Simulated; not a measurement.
# SrTiO3 (I4/mcm): G0W0 against the exchange fraction of its start, part 2 of 2

Wanted: the sensitivity of G0W0 for SrTiO3 (I4/mcm) to the exact-exchange fraction.

G0W0 on a series of starts, plane waves, PAW. Known limits of the many-body steps: not at the basis limit; no spin-orbit coupling.

So far. Step 5 (Start PBE with 15 % screened exact exchange): Against the run with 4×4×4 mesh, 493 empty bands, screening to 150 eV, PAW set soft_1 files on PBE with 10 % screened exact exchange, the gap moves by +0.06 eV, while the start moved by +0.29 eV.

### 6. Start PBE with 60 % screened exact exchange

This step: G0W0 on PBE, screened, (fraction 0.6, omega 0.2078 1/A), plane waves, PAW; PAW set soft_1.

Input file input.yaml:

```yaml
crystal:
  lattice:
    - [-2.7555, 2.7555, 3.898]
    - [2.7555, -2.7555, 3.898]
    - [2.7555, 2.7555, -3.898]
  atoms:
    - { symbol: Sr, position: [0.75, 0.25, 0.5] }
    - { symbol: Sr, position: [0.25, 0.75, 0.5] }
    - { symbol: Ti, position: [0.0, 0.0, 0.0] }
    - { symbol: Ti, position: [0.5, 0.5, 0.0] }
    - { symbol: O, position: [0.25, 0.25, 0.0] }
    - { symbol: O, position: [0.75, 0.75, 0.0] }
    - { symbol: O, position: [0.7451, 0.2451, 0.9902] }
    - { symbol: O, position: [0.2451, 0.2549, 0.5] }
    - { symbol: O, position: [0.2549, 0.7549, 0.0098] }
    - { symbol: O, position: [0.7549, 0.7451, 0.5] }
kpoints:
  mp_grid: { grid: [4, 4, 4] }
hamiltonian:
  xc:
    exchange: pbe
    correlation: pbe
    exx: { coeff: 0.6, omega: 0.2078 }
  pseudopotentials: { kind: paw, paw: { folder: soft_1 } }
scf:
  occupations: { method: fixed }
gw:
  n_empty_bands: 493
  ecut_chi: 150.0
  qp_bands: [v3, c3]
  qp_kpoints: band_edges
  screening: { model: contour_deformation }
```

On the command line:

```bash
> dft run input.yaml --threads 2 --pin off --max-ram 73728MiB --backend cuda --events-out ev --progress --plain --runs-dir out --devices 1 --max-vram 13GiB
```

Numbers of over 12 decimals in the logs are rounded to 6 here.

Log:

```text
GPUs: using 1 of 1 available (devices: 1).
[...]
GPU FFT provider: cuFFT
GPU libraries: cuBLAS 13.8.2, cuFFT 12.4.0, cuSOLVER 12.3.4
Crystal: 10 atoms, lattice volume = 118.387 Å³
Basis set: ecut = 420 eV, 2277 PW (Γ)
Bands: 50, of which v1, the nominal top of the filled ones, is band 40 counted from 1 (39 counted from 0)
Symmetry: 16 space group operations
[...]
k-points: 13 of 64
[...]
1    38      6.7520   -26.2699     3.5114   -24.0114  0.8181     7.9951     8.0049  root
     1    39      6.7521   -26.2708     3.5114   -24.0124  0.8181     7.9953     8.0051  root
[...]
12    40      7.3459   -26.0994     3.6691   -23.7177  0.8135     8.6223     8.6332  root
    12    41     13.4599   -11.5444    -5.5328   -16.7446  0.8232    13.1281    13.1273  root
    12    42     15.5699   -13.4036    -5.8387   -18.8515  0.7974    15.1803    15.1790  root
    12    43     15.5699   -13.4036    -5.8387   -18.8515  0.7974    15.1803    15.1790  root
[key lines of the parts left out:]
Free energy (F): -15518.901046 eV
Fermi energy:    7.429956 eV
```

Wall time 2.1 min (1 × NVIDIA H100 80GB HBM3 (shared by 6 runs) with 2 threads of AMD EPYC 7R13 (Zen 3), shared host); peak memory 2.4 GiB; 2.6 min of CPU time.

This step gave:

```yaml
bands_summed: 533
rpa_eps_infinity_on_this_mesh_eigenvalues: 3.241, 3.241, 3.241
plane_waves_in_the_screening_matrix: 531
g0w0_gap_on_the_mesh: 4.216 eV
k_of_the_valence_top: 0, 0, 0
k_of_the_conduction_bottom: 0, 0, 0
starting_gap_on_the_mesh: 5.802 eV
least_direct_g0w0_gap_on_the_computed_points: 4.216 eV
```

Against the run with 4×4×4 mesh, 493 empty bands, screening to 150 eV, PAW set soft_1 files on PBE with 15 % screened exact exchange, the gap moves by +0.56 eV, while the start moved by +3.05 eV.

### 7. Start PBE with 90 % screened exact exchange

This step: G0W0 on PBE, screened, (fraction 0.9, omega 0.2078 1/A), plane waves, PAW; PAW set soft_1.

Changes to input.yaml since step 6:

```diff
@@ -22,3 +22,3 @@
     correlation: pbe
-    exx: { coeff: 0.6, omega: 0.2078 }
+    exx: { coeff: 0.9, omega: 0.2078 }
   pseudopotentials: { kind: paw, paw: { folder: soft_1 } }
```

Log:

```text
GPUs: using 1 of 1 available (devices: 1).
[...]
GPU FFT provider: cuFFT
GPU libraries: cuBLAS 13.8.2, cuFFT 12.4.0, cuSOLVER 12.3.4
Crystal: 10 atoms, lattice volume = 118.387 Å³
Basis set: ecut = 420 eV, 2277 PW (Γ)
Bands: 50, of which v1, the nominal top of the filled ones, is band 40 counted from 1 (39 counted from 0)
Symmetry: 16 space group operations
[...]
k-points: 13 of 64
[...]
1    38      5.2336   -26.3525     3.1345   -25.5980  0.8489     7.5906     7.6137  root
     1    39      5.2338   -26.3533     3.1344   -25.5988  0.8489     7.5906     7.6137  root
[...]
12    40      5.8771   -26.1712     3.2564   -25.3362  0.8454     8.2735     8.2986  root
    12    41     14.4191   -10.9115    -4.9753   -14.6323  0.8556    13.1717    13.1646  root
    12    42     16.6415   -14.9814    -4.8690   -18.7071  0.8485    15.5042    15.4982  root
    12    43     16.6668   -12.7444    -5.2353   -16.5229  0.8351    15.2219    15.2099  root
[key lines of the parts left out:]
Free energy (F): -15525.732727 eV
Fermi energy:    5.957606 eV
```

The job ended after 85 s (1 × NVIDIA H100 80GB HBM3 (shared by 6 runs) with 2 threads; peak memory 2.4 GiB).

Numbers from this step:

| Item | Value |
| --- | --- |
| bands summed | 533 |
| RPA ε∞ on this mesh (eigenvalues) | 2.692, 2.692, 2.692 |
| plane waves in the screening matrix | 531 |
| G0W0 gap on the mesh | 4.618 eV |
| k of the valence top | 0, 0, 0 |
| k of the conduction bottom | 0, 0, 0 |
| starting gap on the mesh | 8.185 eV |
| least direct G0W0 gap on the computed points | 4.618 eV |

Against the run with 4×4×4 mesh, 493 empty bands, screening to 150 eV, PAW set soft_1 files on PBE with 60 % screened exact exchange, the gap moves by +0.40 eV, while the start moved by +2.38 eV.

### 8. The series

All with 4×4×4 mesh, 493 empty bands, screening to 150 eV, PAW set soft_1 files. The hybrids mix exact exchange into PBE, at short range alone; the row at zero is PBE. Times are wall times on 1 × NVIDIA H100 80GB HBM3 (shared by 6 runs) with 2 threads of AMD EPYC 7R13 (Zen 3), shared host, good to a factor of about two.

| exact-exchange fraction | starting gap (eV) | G0W0 gap (eV) | shift (eV) | mean RPA ε∞ | time |
| --- | --- | --- | --- | --- | --- |
| 0 | 1.91 | 3.46 | +1.55 | 6.14 | 28 s |
| 0.05 | 2.18 | 3.53 | +1.35 | 5.68 | 76 s |
| 0.1 | 2.46 | 3.59 | +1.13 | 5.30 | 89 s |
| 0.15 | 2.75 | 3.65 | +0.91 | 4.96 | 98 s |
| 0.6 | 5.80 | 4.22 | −1.59 | 3.24 | 2.1 min |
| 0.9 | 8.19 | 4.62 | −3.57 | 2.69 | 85 s |

How the two edges are built up, in eV (the quasiparticle level is the starting level plus Σx plus Σc less Vxc):

| run | edge | start | Σx | Σc | Vxc | Z | QP |
| --- | --- | --- | --- | --- | --- | --- | --- |
| PBE | valence top | 10.04 | -26.08 | 4.66 | -21.02 | 0.72 | 9.64 |
| PBE | conduction bottom | 11.95 | -12.66 | -6.48 | -20.29 | 0.74 | 13.10 |
| PBE with 90 % screened exact exchange | valence top | 5.96 | -26.28 | 3.26 | -25.45 | 0.85 | 8.39 |
| PBE with 90 % screened exact exchange | conduction bottom | 14.14 | -10.53 | -4.82 | -14.21 | 0.86 | 13.01 |

For a hybrid start, Vxc holds its share of exact exchange.

### 9. Results

```
PBE                                   : start 1.91 eV, G0W0 3.46 eV
PBE with 5 % screened exact exchange  : start 2.18 eV, G0W0 3.53 eV
PBE with 10 % screened exact exchange : start 2.46 eV, G0W0 3.59 eV
PBE with 15 % screened exact exchange : start 2.75 eV, G0W0 3.65 eV
PBE with 60 % screened exact exchange : start 5.80 eV, G0W0 4.22 eV
PBE with 90 % screened exact exchange : start 8.19 eV, G0W0 4.62 eV
known limits                          : not at the basis limit; no spin-orbit coupling
```

**Reading.** From 0 to 0.9 the starting gap changes by +6.28 eV and the G0W0 gap by +1.16 eV, while the mean ε∞ goes from 6.14 to 2.69. Bands and cutoff are finite, so the gap is not at the basis limit. The miss can reach some tenths of an eV and take either sign; the mesh is an error of its own. The many-body steps are scalar-relativistic: spin-orbit coupling is not in them.

[Paths, hosts, dates, memory and timing lines, banners, echoed tables and standing remarks are left out of the program output.]

[Logs are printed without paths, hosts, clocks, repeated set-up lines and the standing remarks that a program may print on its own settings, such as how far it seeks lower states.]

[Runs of the session that timed out or met a known fault of the program may be left out.]

[Cells called generated may have been cut or substituted from an entry of the Crystallography Open Database or the Materials Project.]

[Hosts, paths, dates, database ids (printed as entryN), source tags and the programs' standing remarks are cut or masked in the printed files.]
